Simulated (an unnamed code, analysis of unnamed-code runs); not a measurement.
# Hyperfine coupling of the V_K centre in BaF2 (r2SCAN), part 2 of 2

Subject: V_K centre in BaF2. Wanted: its hyperfine coupling, in one set-up (r2SCAN, 96-site cell, r2SCAN lattice, 500 eV, k: the single point 1/4 1/4 1/4 then 2x2x2 shifted 0.5 0.5 0.5). The model is a cell of 96 host atoms. The isotropic coupling follows from the spin density at the nucleus, the nuclear g-factor and the total spin. A meta-GGA costs about twice a GGA and mends lattice constants and part of the gap.

unnamed code; r2SCAN, 96-site cell, r2SCAN lattice, 500 eV, k: the single point 1/4 1/4 1/4 then 2x2x2 shifted 0.5 0.5 0.5.

So far: The structure; Relaxation, charge +1.

**2. Relaxation, charge +1 (continued)**

Level of this step: plane-wave PAW DFT, r2SCAN; relaxation of all atoms of a defect supercell (unnamed code).

Relaxation path:

```csv
step,energy less that of the first step (eV),largest force component (eV/Å)
1,0.0000,3.0135
2,-1.0561,0.2730
3,-1.0065,0.2629
4,-1.1705,0.0805
5,-1.1884,0.1337
6,-1.1914,0.0966
7,-1.1928,0.0473
8,-1.1935,0.0133
9,-1.1935,0.0133
```

Relaxation step 3 was tried and not accepted.

Forces are held to the 4 operations that the run works with; a distortion that breaks them can't arise in this run.

The atoms that moved most (Å):

```csv
atom,dx,dy,dz,length
Ba16,0.000,-0.213,0.213,0.302
Ba27,0.000,0.213,-0.213,0.302
F23,0.049,-0.085,0.085,0.130
F35,0.049,0.085,-0.085,0.130
F17,-0.049,-0.085,0.085,0.130
F29,-0.049,0.085,-0.085,0.130
F60,0.122,0.000,0.000,0.122
F54,-0.122,0.000,0.000,0.122
```

The atoms nearest to the centre after the run:

```csv
atom,distance (Å)
F6,1.016
F12,1.016
Ba16,2.492
Ba27,2.492
F20,3.434
F31,3.434
F9,3.434
F10,3.434
F22,3.434
F33,3.434
F8,3.434
F7,3.434
```

Numbers from this step:

```yaml
free_energy: -242905.4159 eV
total_moment: 1 μB
integral_of_the_absolute_spin_density: 1.114 μB
spin_contamination: 0.005249
```

The relaxation ends 12 meV an atom lower, with a largest force component of 0.013 eV/Å.

**3. Contact spin densities**

The relaxed structure is kept, and the final numbers are taken at the final level and k-points.

This step: plane-wave PAW DFT, r2SCAN; single point of a defect supercell.

Input file point/input.yaml:

```yaml
crystal:
  lattice:
    - [12.38923603, 0.0, 0.0]
    - [0.0, 12.38923603, 0.0]
    - [0.0, 0.0, 12.38923603]
  atoms:
    - { symbol: Ba, position: [-0.000242851, -0.000234755, -0.000234755] }
    - { symbol: Ba, position: [-0.000573147, 0.246338371, 0.246338371] }
[... 3 atom lines left out ...]
    - { symbol: F, position: [0.16801625, 0.374998857, 0.374998857] }
    - { symbol: F, position: [0.376238351, 0.128269375, 0.378776104] }
    - { symbol: F, position: [0.376238351, 0.378776104, 0.128269375] }
    - { symbol: F, position: [0.123761295, 0.128278201, 0.378776802] }
    - { symbol: F, position: [0.123761295, 0.378776802, 0.128278201] }
[... 1 atom line left out ...]
    - { symbol: F, position: [0.33198375, 0.375001143, 0.375001143] }
[... 3 atom lines left out ...]
    - { symbol: Ba, position: [0.25, 0.23277901, 0.51722099] }
[... 3 atom lines left out ...]
    - { symbol: F, position: [0.376238705, 0.371223198, 0.621721799] }
[... 1 atom line left out ...]
    - { symbol: F, position: [0.123761649, 0.371223896, 0.621730625] }
[... 4 atom lines left out ...]
    - { symbol: Ba, position: [0.25, 0.51722099, 0.23277901] }
[... 3 atom lines left out ...]
    - { symbol: F, position: [0.376238705, 0.621721799, 0.371223198] }
[... 1 atom line left out ...]
    - { symbol: F, position: [0.123761649, 0.621730625, 0.371223896] }
[... 62 atom lines left out ...]
    - { symbol: F, position: [0.875204944, 0.874999264, 0.874999264] }
total_charge: 1
basis:
  ecutwfc: 500
  xc_grid: 2
hamiltonian:
  xc: r2scan
kpoints:
  mp_grid: { grid: [2, 2, 2], shift: [0.5, 0.5, 0.5] }
magnetization:
  spin_polarized: true
  initial_magnetization: 1
  spin_locking: { lock_magnetization: hard }
scf:
  occupations: { method: fermi_dirac, width: 0.01 }
  max_iter: 120
output:
  forces: true
  efg: {}
  eigenvalues: true
checkpoint:
  read: "../relax.run"
```

Run with:

```console
$ dft run input.yaml --threads 4 --pin off --max-ram 7536MiB --backend cpu --events-out ev --progress --plain --runs-dir out
```

Numbers of over 12 decimals in the logs are rounded to 6 here.

What it wrote:

```text
[...]
Warning: the atoms were moved onto the symmetric positions of the space group found under crystal.symmetry.tolerance 1.0e-5 (fractional; [...]
[...]
Warning: checkpoint.read: the run can stay near the saved state's solution: 68 site(s) moved relative to the saved geometry (max |Δs| = 4.413e-6 fractional); [...]
Ba: output.efg is read without spin–orbit coupling, which moves field gradients at and beside such atoms by some per cent and up to a factor of two; PAW files take it under magnetization.noncollinear and magnetization.spin_orbit
[...]
Crystal: 96 atoms, lattice volume = 1901.663 Å³
Basis set: ecut = 500 eV, 48489 PW (Γ), exchange–correlation on 192×192×192 points (8 copies of the dense FFT grid, shifted against one another)
Bands: 480, of which v1, the nominal top of the filled ones, is band 384 counted from 1 (383 counted from 0)
Symmetry: 8 space group operations
[...]
atom  16  Ba V_zz =    -1.189443   η = 0.7400   by run symmetry: allowed
[...]
atom  20  F  V_zz =    -0.407428   η = 0.6292   by run symmetry: allowed
[...]
atom  22  F  V_zz =    -0.407428   η = 0.6292   by run symmetry: allowed
[...]
atom  27  Ba V_zz =    -1.189443   η = 0.7400   by run symmetry: allowed
[...]
atom  31  F  V_zz =    -0.407428   η = 0.6292   by run symmetry: allowed
[...]
atom  33  F  V_zz =    -0.407428   η = 0.6292   by run symmetry: allowed
[...]
--- Band table (eV) ---
[...]
[... further k-points left out ...]
[key lines of the parts left out:]
SCF converged after 3 iterations
Magnetization: 1.0000 μB (384.0000 up, 383.0000 down)
Free energy (F): -242905.415921 eV
Fermi energy:    2.939397 (↑ 6.505186, ↓ 2.935995) eV
```

The job ended after 5 min (4 threads of Arm Neoverse V1, shared host; peak memory 6.4 GiB).

The column dr2 measures how far the density is from self-consistency, as an energy; F and HF (Harris–Foulkes) agree once it is small.

This step gave:

| Quantity | Value |
| --- | --- |
| free energy | -242905.4159 eV |
| total moment | 1 μB |
| integral of the absolute spin density | 1.114 μB |
| spin contamination | 0.005248 |

The largest moments in the atoms' spheres: F6 0.47, F12 0.47, F53 0.00, F59 0.00, F89 0.00, F95 0.00 μB.

Isotropic hyperfine couplings from the contact spin densities (Fermi contact term with core polarisation, no dipolar part), the largest:

```csv
atom,isotope,distance from the centre (Å),contact spin density (e/Å³),A (MHz)
F6,19F,1.02,0.868,541.3
F12,19F,1.02,0.868,541.3
Ba16,137Ba,2.49,-0.173,-12.8
Ba27,137Ba,2.49,-0.173,-12.8
F53,19F,6.37,0.00329,2.1
F59,19F,6.37,0.00329,2.1
F89,19F,6.37,0.00329,2.1
F95,19F,6.37,0.00329,2.1
F54,19F,4.52,0.00249,1.6
F60,19F,4.52,0.00249,1.6
```

**4. What came out**

```yaml
19f_of_the_f2_molecule_contact_part: 541.3 MHz
integral_of_the_absolute_spin_density: 1.11 μB
time_of_the_whole_chain: 28 min on 4 threads
```

What this shows: 19F of the F2- molecule, contact part: computed 541.3 MHz, measured 753.9 MHz; 212.6 MHz (28 %) below the measurement. Only the isotropic (Fermi contact) part is computed, with core polarisation; no vibrational averaging.

[Logs are printed without paths, hosts, clocks, repeated set-up lines and the standing remarks that a program may print on its own settings, such as how far it seeks lower states.]

[Hosts, paths, dates, database ids (printed as entryN), source tags and the programs' standing remarks are cut or masked in the printed files.]

[For some hosts the program warned that the k-mesh of the response run may be too coarse for force constants and the static dielectric constant; such warnings are not shown here.]
